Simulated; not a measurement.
# Cost against accuracy in the optics of Te2Pd (model structure), part 2 of 2

How far do the settings move the optical read-outs of Te2Pd (model structure)? The cell was made here by substitution or stacking, whether or not such a phase is known.

DFT, PBE, plane-wave PAW, default files, scalar-relativistic, independent-particle optical response without local fields.

So far. Step 4 (Uniaxial strain, x +2.0 %): The static polarisability goes from 22.6 to 24.8 Å, the least direct gap goes from 0.567 to 0.513 eV, the onset goes from 0.567 to 0.513 eV and the strongest peak goes from 1.03 to 1.01 eV, at 2.0 times the base run's time. Step 5 (Functional PBEsol): The static polarisability goes from 22.6 to 23.3 Å, the least direct gap goes from 0.567 to 0.550 eV, the onset goes from 0.567 to 0.550 eV and the strongest peak goes from 1.03 to 1.02 eV, at about the same cost.

### 7. Functional LDA

The cell stays as it is, so only the potential changes with the functional.

This step: DFT, LDA, plane-wave PAW, default files, scalar-relativistic, independent-particle optical response without local fields.

Contents of input.yaml:

```yaml
crystal:
  lattice:
    - [4.0225367928, 2.9e-09, 0.0]
    - [-2.0112683989, 3.4836190488, 0.0]
    - [0.0, 0.0, 17.77]
  atoms:
    - { symbol: Te, position: [0.0, 0.0, 0.5778781321] }
    - { symbol: Te, position: [0.6666666667, 0.3333333333, 0.4221218679] }
    - { symbol: Pd, position: [0.3333333333, 0.6666666667, 0.5] }
kpoints:
  mp_grid: { grid: [8, 8, 1] }
scf:
  occupations: { method: gaussian, width: 0.02 }
hamiltonian:
  xc: lda
  pseudopotentials: { kind: paw }
output:
  optics:
    e_range: [0, 10]
    de: 0.05
    sigma: 0.1
    nscf_kmesh: { grid: [15, 15, 1] }
    bands: { spectra_wanted_up_to: 10 }
```

Launch:

```sh
dft run input.yaml --threads 4 --pin off --max-ram 8192MiB --backend cpu --events-out ev --progress --plain --runs-dir out
```

Numbers of over 12 decimals in the logs are rounded to 6 here.

What it wrote:

```text
[...]
Crystal: 3 atoms, lattice volume = 249.011 Å³
Basis set: ecut = 420 eV, 4895 PW (Γ)
Bands: 30, of which v1, the nominal top of the filled ones, is band 25 counted from 1 (24 counted from 0)
[...]
k-points: 10 of 64
[...]
SCF 1 converged in 11 iterations: F = -20499.447281 eV  dr2 = 8.46e-12
[...]
SCF converged after 11 iterations
Free energy (F): -20499.447281 eV
[...]
Fermi energy:    0.360972 eV
[...]
(head of the table of spectra)
# eps_inf(xx yy zz) = 18.201654 18.201654 4.638245
# eps_inf_bands = all
# eps_inf_summed_bands(xx yy zz) = 18.121927 18.121927 4.556299
# eps_inf_completed(xx yy zz) = 18.201654 18.201654 4.638245
# k_sum = mesh_cells
# eps2_relative_error = 0.0007
# eps_inf_relative_error = 0.0038
# f_sum_n_eff(xx yy zz) = 19.616317 19.616317 19.353620 of n_electrons = 50.000000
# f_sum_n_eff_momentum_only(xx yy zz) = 13.744608 13.744608 13.587701
# n_bands = 55
# n_bands_set_by = photon_energy
# valid_up_to_ev = 14.558564
# evaluated_top_ev = 102.000000
# all_electron_strengths = true
# band_completion = completed
# lanczos_steps = 10
# wanted_up_to_ev = 10.000000
# change_inside_cells = 0.0007 (estimated)
```

Run time: 29 s. Hardware: 4 threads of Intel Xeon Platinum 8259CL at 2.50GHz (Skylake/Cascade Lake), shared host; peak memory 1.3 GiB.

Read-outs, printed or worked out from the files:

| Item | Value |
| --- | --- |
| static polarisability along x | 24.32 Å |
| onset (0.5 % absorbance, or the direct gap if higher) | 0.5334 eV |
| strongest absorbance peak | 1.003 eV |
| peak absorbance | 18.27 % |
| least direct gap on the mesh | 0.5334 eV |
| spectra valid up to | 14.56 eV |
| electrons in the f-sum | 19.62 |

The absorbance of the free sheet has structure finer than the step of the table below, so its rows give means over 0.25 eV, whole bins alone (the curve runs from 0 to 10 eV). Peaks (eV: height): base run 1.050: 18.1, 2.250: 11.7, 3.000: 12.4, 5.650: 15.0, 6.150: 12.6, 8.750: 9.79, 9.800: 11.8; functional LDA 1.000: 18.3, 2.250: 11.7, 3.000: 12.7, 4.150: 8.01, 5.550: 15.5, 8.750: 9.29, 9.800: 11.5.

The runs together. Absorbance of the free sheet against photon energy; means over each step:

| photon energy (eV) | base run (%) | functional LDA (%) |
| --- | --- | --- |
| 0.25 | 0.00563 | 0.0220 |
| 0.50 | 2.81 | 4.01 |
| 0.75 | 11.0 | 11.9 |
| 1.00 | 17.0 | 17.2 |
| 1.25 | 14.0 | 13.4 |
| 1.50 | 11.6 | 11.3 |
| 1.75 | 11.3 | 11.1 |
| 2.00 | 9.36 | 9.48 |
| 2.25 | 11.1 | 11.3 |
| 2.50 | 10.2 | 9.80 |
| 2.75 | 8.20 | 8.39 |
| 3.00 | 11.3 | 11.3 |
| 3.25 | 4.84 | 4.22 |
| 3.50 | 2.70 | 2.74 |
| 3.75 | 3.14 | 3.14 |
| 4.00 | 5.10 | 5.75 |
| 4.25 | 5.60 | 5.42 |
| 4.50 | 2.15 | 2.38 |
| 4.75 | 3.90 | 4.23 |
| 5.00 | 6.44 | 6.98 |
| 5.25 | 11.2 | 12.9 |
| 5.50 | 13.5 | 14.8 |
| 5.75 | 13.0 | 11.9 |
| 6.00 | 11.0 | 11.0 |
| 6.25 | 11.3 | 10.9 |
| 6.50 | 9.29 | 9.25 |
| 6.75 | 8.89 | 8.50 |
| 7.00 | 9.43 | 8.76 |
| 7.25 | 7.74 | 7.16 |
| 7.50 | 6.70 | 6.49 |
| 7.75 | 6.61 | 6.47 |
| 8.00 | 5.97 | 5.97 |
| 8.25 | 6.27 | 6.42 |
| 8.50 | 7.92 | 7.88 |
| 8.75 | 9.43 | 9.09 |
| 9.00 | 7.98 | 7.84 |
| 9.25 | 7.76 | 7.41 |
| 9.50 | 10.2 | 9.91 |
| 9.75 | 11.5 | 11.2 |

The static polarisability goes from 22.6 to 24.3 Å, the least direct gap goes from 0.567 to 0.533 eV, the onset goes from 0.567 to 0.533 eV and the strongest peak goes from 1.03 to 1.00 eV, at about the same cost.

### 8. Line width, 0.3 eV

Only the lines' width or shape changes, not the transitions.

This step: DFT, PBE, plane-wave PAW, default files, scalar-relativistic, independent-particle optical response without local fields.

Changes to input.yaml since step 7:

```diff
@@ -14,3 +14,3 @@
 hamiltonian:
-  xc: lda
+  xc: pbe
   pseudopotentials: { kind: paw }
@@ -20,3 +20,3 @@
     de: 0.05
-    sigma: 0.1
+    sigma: 0.3
     nscf_kmesh: { grid: [15, 15, 1] }
```

What it wrote:

```text
[...]
Crystal: 3 atoms, lattice volume = 249.011 Å³
Basis set: ecut = 420 eV, 4895 PW (Γ)
Bands: 30, of which v1, the nominal top of the filled ones, is band 25 counted from 1 (24 counted from 0)
[...]
k-points: 10 of 64
[...]
SCF 1 converged in 10 iterations: F = -20933.495560 eV  dr2 = 3.16e-12
[...]
SCF converged after 10 iterations
Free energy (F): -20933.495560 eV
[...]
Fermi energy:    0.643094 eV
[...]
(head of the table of spectra)
# eps_inf(xx yy zz) = 18.013839 18.013839 4.627492
# eps_inf_bands = all
# eps_inf_summed_bands(xx yy zz) = 17.939561 17.939561 4.551111
# eps_inf_completed(xx yy zz) = 18.013839 18.013839 4.627492
# k_sum = mesh_cells
# eps2_relative_error = 0.0004
# eps_inf_relative_error = 0.0038
# f_sum_n_eff(xx yy zz) = 20.095253 20.095253 19.857717 of n_electrons = 50.000000
# f_sum_n_eff_momentum_only(xx yy zz) = 13.990420 13.990420 13.834548
# n_bands = 58
# n_bands_set_by = photon_energy
# valid_up_to_ev = 14.947238
# evaluated_top_ev = 103.500000
# all_electron_strengths = true
# band_completion = completed
# lanczos_steps = 9
# wanted_up_to_ev = 10.000000
# change_inside_cells = 0.0004 (estimated)
```

Wall time 27 s (4 threads); peak memory 1.1 GiB.

This step gave:

* static polarisability along x: 24.06 Å
* onset (0.5 % absorbance, or the direct gap if higher): 0.5666 eV
* strongest absorbance peak: 1.108 eV
* peak absorbance: 15.44 %
* least direct gap on the mesh: 0.5666 eV
* bands summed: 58
* spectra valid up to: 14.95 eV
* program's estimate of the k-sum error in Im epsilon: 0.04 %
* electrons in the f-sum: 20.10

The absorbance of the free sheet has structure finer than the step of the table below, so its rows give means over 0.5 eV, whole bins alone (the curve runs from 0 to 10 eV). Peaks (eV: height): base run 1.05: 18.1, 2.25: 11.7, 3.00: 12.4, 5.65: 15.0, 6.15: 12.6, 8.75: 9.79, 9.80: 11.8; line width, 0.3 eV 1.10: 15.4, 5.60: 13.1, 9.70: 10.6.

The runs together. Table of absorbance of the free sheet by photon energy; means over each step:

| photon energy (eV) | base run (%) | line width, 0.3 eV (%) |
| --- | --- | --- |
| 0.5 | 3.79 | 3.96 |
| 1.0 | 15.4 | 14.0 |
| 1.5 | 12.0 | 12.7 |
| 2.0 | 9.93 | 10.5 |
| 2.5 | 9.90 | 10.0 |
| 3.0 | 9.43 | 8.68 |
| 3.5 | 2.82 | 3.97 |
| 4.0 | 5.19 | 4.55 |
| 4.5 | 2.91 | 3.80 |
| 5.0 | 6.91 | 7.13 |
| 5.5 | 13.4 | 12.4 |
| 6.0 | 11.5 | 11.7 |
| 6.5 | 9.45 | 9.81 |
| 7.0 | 9.09 | 8.78 |
| 7.5 | 6.84 | 7.04 |
| 8.0 | 6.16 | 6.35 |
| 8.5 | 7.88 | 7.79 |
| 9.0 | 8.17 | 8.40 |
| 9.5 | 10.0 | 9.77 |

The static polarisability goes from 22.6 to 24.1 Å, the least direct gap stays at 0.567 eV, the onset stays at 0.567 eV and the strongest peak goes from 1.03 to 1.11 eV, at about the same cost.

### 9. Runs side by side

Missteps, static runs and runs along another axis are left out of this table.

Times are for 4 threads of Intel Xeon Platinum 8259CL at 2.50GHz (Skylake/Cascade Lake), shared host. Results by setting:

```
no.                        run  static polarisability along x (Å)  strongest absorbance peak (eV)  onset (0.5 % absorbance, or the direct gap if higher) (eV)  time  memory (GiB)
  1                   spectrum                              22.61                           1.031                                                      0.5666  28 s           1.3
  2  uniaxial strain, x +2.0 %                              24.80                           1.007                                                      0.5129  55 s           1.6
  3          functional PBEsol                              23.32                           1.017                                                      0.5495  29 s           1.3
  4             functional LDA                              24.32                           1.003                                                      0.5334  29 s           1.3
  5         line width, 0.3 eV                              24.06                           1.108                                                      0.5666  27 s           1.1
```

### 10. What came out

```json
{
  "static polarisability along x": "22.6 Å",
  "onset (0.5 % absorbance, or the direct gap if higher)": "0.567 eV",
  "strongest absorbance peak": "1.03 eV",
  "peak absorbance": "18.1 %"
}
```

**Reading.** The static polarisability, missteps apart, moves most in “uniaxial strain, x +2.0 %” (+10 %), “functional LDA” (+8 %) and “line width, 0.3 eV” (+6 %). Lines 0.1 eV wide carry a tail of absorption under the direct gap, past the threshold already at 0.45 eV. Across the runs of step 9 the static polarisability along x runs from 22.6 Å (spectrum) to 24.8 Å (uniaxial strain, x +2.0 %), while the wall time spans a factor of 2.0. Excitons and phonon-assisted transitions are missing, and so are local fields; PBE gaps are as a rule too small, which pulls the onset down and the polarisability up. In the base run ε includes the program's bounded estimate of what the bands above those summed add. Spin-orbit coupling is left out although heavy atoms are present. In the base run the cell is 17.8 Å high, and the in-plane polarisability is (ε − 1) times that height over 4π; a run in another cell uses its own height.

[Logs are printed without paths, hosts, clocks, repeated set-up lines and the standing remarks that a program may print on its own settings, such as how far it seeks lower states.]

[Hosts, paths, dates, database ids (printed as entryN), source tags and the programs' standing remarks are cut or masked in the printed files.]
